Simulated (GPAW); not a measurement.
**CsGeBr3 (Pm-3m): changed settings of a GW run in GPAW**

What do changed inputs do to GW on CsGeBr3 (Pm-3m)?

Main program and level: GPAW 26.7.0; LDA and many-body steps on it, plane waves.

**1. The structure**

Symmetry: Pm-3m, No. 221, cubic system. Conventional cell: a = 5.533 Å, b = 5.533 Å, c = 5.533 Å, α = 90.00°, β = 90.00°, γ = 90.00°. Nearest to Cs lie 12 Br at 3.91 Å. Ge has 6 Br at 2.77 Å nearest. Nearest to Br lie 2 Ge at 2.77 Å and 4 Cs at 3.91 Å. Farther neighbours and most contacts between anions are not listed.

Coordinates:

```
Cs Ge Br
1.0
     5.53333    0.00000    0.00000
     0.00000    5.53333    0.00000
     0.00000    0.00000    5.53333
Cs Ge Br
1 1 3
Cartesian
  0.0000 0.0000 0.0000
  2.7667 2.7667 2.7667
  2.7667 2.7667 0.0000
  2.7667 0.0000 2.7667
  0.0000 2.7667 2.7667
```

The cell and positions are those that the Materials Project relaxed with its own functionals (PBE, PBE+U or r2SCAN), kept fixed. Spin-orbit coupling is left out unless a step names it.

**2. Base**

This step: GPAW 26.7.0; G0W0 on LDA, plane waves, PAW.

Now the one-shot GW correction: screening in the RPA, then the self-energy of the levels asked for.

Contents of run.py:

```python
import json
import numpy as np
from gpaw.mpi import world
from gpaw.response.g0w0 import G0W0

gw = G0W0('full.gpw',
    filename='gw',
    kpts=[0, 3],
    bands=(15, 19),
    ecut=39,
    nbands=93,
    integrate_gamma='WS',
    ppa=True)
gw.calculate()
res = {mode: {k: v for k, v in r.items() if k != 'sigma_eskwn'}
       for mode, r in gw.all_results.items()}

if world.rank == 0:
    with open('result.json', 'w') as f:
        json.dump(res, f, default=lambda x: x.tolist())
```

Launch:

```sh
> mpirun -n 4 gpaw python run.py
```

Numbers of over 12 decimals in the logs are rounded to 6 here.

Log:

```text
Using integrator: PointIntegrator
FrequencyGridDescriptor(from 0.000+0.000j to 0.000+27.211j eV, 2 points)
Nonperiodic BCs:  [False False False]
Using integrator: PointIntegrator
FrequencyGridDescriptor(from 0.000+0.000j to 0.000+27.211j eV, 2 points)
Nonperiodic BCs:  [False False False]
  ___  _ _ _
 |   || | | |
 | | || | | |
 |__ ||_____|
 |___|

BZ k-points: Symmetries present (total): 48

  [... matrices ...]
8 k-points: 2 x 2 x 2 Monkhorst-Pack grid + [1/4,1/4,1/4]
4 k-points in the irreducible part of the Brillouin zone
       k-points in crystal coordinates                weights
   0:     0.00000000    0.00000000    0.00000000          1/8
   1:     0.50000000    0.00000000    0.00000000          3/8
   2:     0.50000000    0.50000000    0.00000000          3/8
   3:     0.50000000    0.50000000    0.50000000          1/8

Distributing spins, k-points and bands (1 x 2 x 4) over 4 processes
Number of blocks: 1

Quasi particle states:
k-points (IBZ indices): [0, 3]
Band range: (15, 19)
  [... matrices ...]
Computational parameters:
Plane wave cut-off: 39 eV
Number of bands: 93
Coulomb cutoff: None
Broadening: 0.1 eV

fxc modes: GW
Kernel: RPA
Using Godby-Needs plasmon-pole approximation:
  Fitting energy: i*E0, E0 = 1.000 Hartree
Summing all q:

Calculating screened Coulomb potential
No Coulomb truncation
FrequencyGridDescriptor(from 0.000+0.000j to 0.000+27.211j eV, 2 points)
Removing empty qpoint cache files...

Calculating chi0 body with:
    Ground state adapter containing:
    Number of spins: 1
    Number of kpoints: 8
    Number of irreducible kpoints: 4
    Number of completely occupied states: 17
    Number of partially occupied states: 17
    Occupied states memory: 5.6943359375 M / cpu

    Linear response parametrization:
    q_c: [0.0, 0.0, 0.0]
    Number of frequency points: 2
    Planewave cutoff: 39.0
    Number of bands: 93
    Number of planewaves: 81
    Broadening (eta): 1e-06
    comm.size: 4
    kncomm.size: 4
    blockcomm.size: 1

    Memory estimate of potentially large arrays:
        chi0_wGG: 0.200226 M / cpu
Integrating chi0 body.

Symmetries of q_c:
    Direct symmetries (Uq -> q): 48
    Indirect symmetries (TUq -> q): 0
In total 48 allowed symmetries.

  [... matrices ...]
4 groups of equivalent kpoints. 50.0% reduction.

Integral kind: response function
Integrating chi0 head and wings.

Symmetries of q_c:
    Direct symmetries (Uq -> q): 48
    Indirect symmetries (TUq -> q): 0
In total 48 allowed symmetries.

  [... matrices ...]
4 groups of equivalent kpoints. 50.0% reduction.

Integral kind: response function wings

Calculating chi0 body with:
    Ground state adapter containing:
    Number of spins: 1
    Number of kpoints: 8
    Number of irreducible kpoints: 4
    Number of completely occupied states: 17
    Number of partially occupied states: 17
    Occupied states memory: 5.6943359375 M / cpu

    Linear response parametrization:
[... the further q-points ...]

Results:
f:      Occupation numbers
eps:     KS-eigenvalues [eV]
vxc:     KS vxc [eV]
exx:     Exact exchange [eV]
sigma:   Self-energies [eV]
dsigma:  Self-energy derivatives
Z:       Renormalization factors
qp:      QP-energies [eV]

k-point 0 (0): (0.000, 0.000, 0.000)                GW
band       f     eps     vxc     exx   sigma  dsigma       Z      qp
                                                                   GW
  15   1.000   1.024 -16.104 -19.545   3.245  -0.276   0.784   0.871
  16   1.000   1.024 -16.104 -19.545   3.245  -0.276   0.784   0.870
  17   0.000   6.057  -8.882  -4.475  -3.557  -0.200   0.833   6.765
  18   0.000   6.842  -8.030  -3.751  -3.439  -0.197   0.835   7.544

k-point 1 (3): (0.500, 0.500, 0.500)                GW
band       f     eps     vxc     exx   sigma  dsigma       Z      qp
                                                                   GW
  15   1.000   1.439 -16.378 -19.859   3.278  -0.273   0.786   1.280
  16   1.000   3.221 -17.578 -19.106   2.169  -0.259   0.794   3.730
  17   0.000   3.739 -12.800  -8.176  -3.222  -0.254   0.797   4.856
  18   0.000   3.739 -12.800  -8.176  -3.223  -0.254   0.797   4.855
```

Wall time 7.7 s (4 MPI ranks of Arm Neoverse V2, shared host); peak memory 1.4 GiB.

Numbers from this step:

```yaml
g0w0_gap_on_the_points_computed: 1.126 eV
least_direct_g0w0_gap_on_the_computed_points: 1.126 eV
z_at_the_valence_top: 0.7943
z_at_the_conduction_bottom: 0.7972
starting_gap_on_the_mesh: 0.5184 eV
k_of_the_valence_top: 0.5, 0.5, 0.5
k_of_the_conduction_bottom: 0.5, 0.5, 0.5
```

The gap on the mesh goes from 0.52 eV to 1.13 eV, a correction of +0.61 eV.

**3. Bands and relbands together**

run.py, as its differences from that of step 2:

```diff
@@ -9,6 +9,7 @@
     bands=(15, 19),
-    ecut=39,
-    nbands=93,
+    ecut=52,
+    nbands=144,
     integrate_gamma='WS',
-    ppa=True)
+    ppa=True,
+    relbands=(-1, 1))
 gw.calculate()
```

Launch:

```sh
> mpirun -n 4 gpaw python run.py
```

Log:

```text
Using integrator: PointIntegrator
FrequencyGridDescriptor(from 0.000+0.000j to 0.000+27.211j eV, 2 points)
Nonperiodic BCs:  [False False False]
Using integrator: PointIntegrator
FrequencyGridDescriptor(from 0.000+0.000j to 0.000+27.211j eV, 2 points)
Nonperiodic BCs:  [False False False]

--- the script ended with ---
ValueError: Use bands or relbands!
```

The job ended after 12 s (4 MPI ranks; peak memory 0.59 GiB).

The run stopped with an error after 12 s.

The program's words: ValueError: Use bands or relbands!

The fault put into this input: bands and relbands together.

**4. The runs together**

Times are wall times on 4 MPI ranks of Arm Neoverse V2, shared host, good to a factor of about two.

| run | mesh | bands | screening cutoff (eV) | DFT gap (eV) | gap on the mesh (eV) | direct (eV) | time |
| --- | --- | --- | --- | --- | --- | --- | --- |
| base | 2×2×2 | 93 | 39 | 0.518 | 1.126 | 1.126 | 7.7 s |

**5. What came out**

```json
{
 "base": "1.126 eV",
 "known limits": "not at the basis limit; no spin-orbit coupling; coarse k mesh"
}
```

Bands and cutoff are finite, so the gap is not at the basis limit. The miss can reach some tenths of an eV and take either sign; the mesh is an error of its own. These stock PAW sets were not made for GW; the filled d or f shell of Br and Ge lies in the frozen core, which bears on start and correction. In the G0W0 run levels were corrected at 2 k points alone, so a gap called «on the mesh» is the least over those, and an edge elsewhere would be missed. The 2×2×2 mesh is coarse for this cell, which bears on the long-range parts of exchange and screening. Mesh or cutoff lie under what a gap needs, so these runs test behaviour and cost; their gaps are not to be quoted. This is the ideal cubic cell; many perovskites, halides above all, are cubic only on average, and local tilts or off-centring can widen the gap. The many-body steps are scalar-relativistic: spin-orbit coupling is not in them.

[Paths, hosts, dates, memory and timing lines, banners, echoed tables and standing remarks are left out of the program output.]

[Logs are printed without paths, hosts, clocks, repeated set-up lines and the standing remarks that a program may print on its own settings, such as how far it seeks lower states.]

[Runs of the session that timed out or met a known fault of the program may be left out.]

[Hosts, paths, dates, database ids (printed as entryN), source tags and the programs' standing remarks are cut or masked in the printed files.]
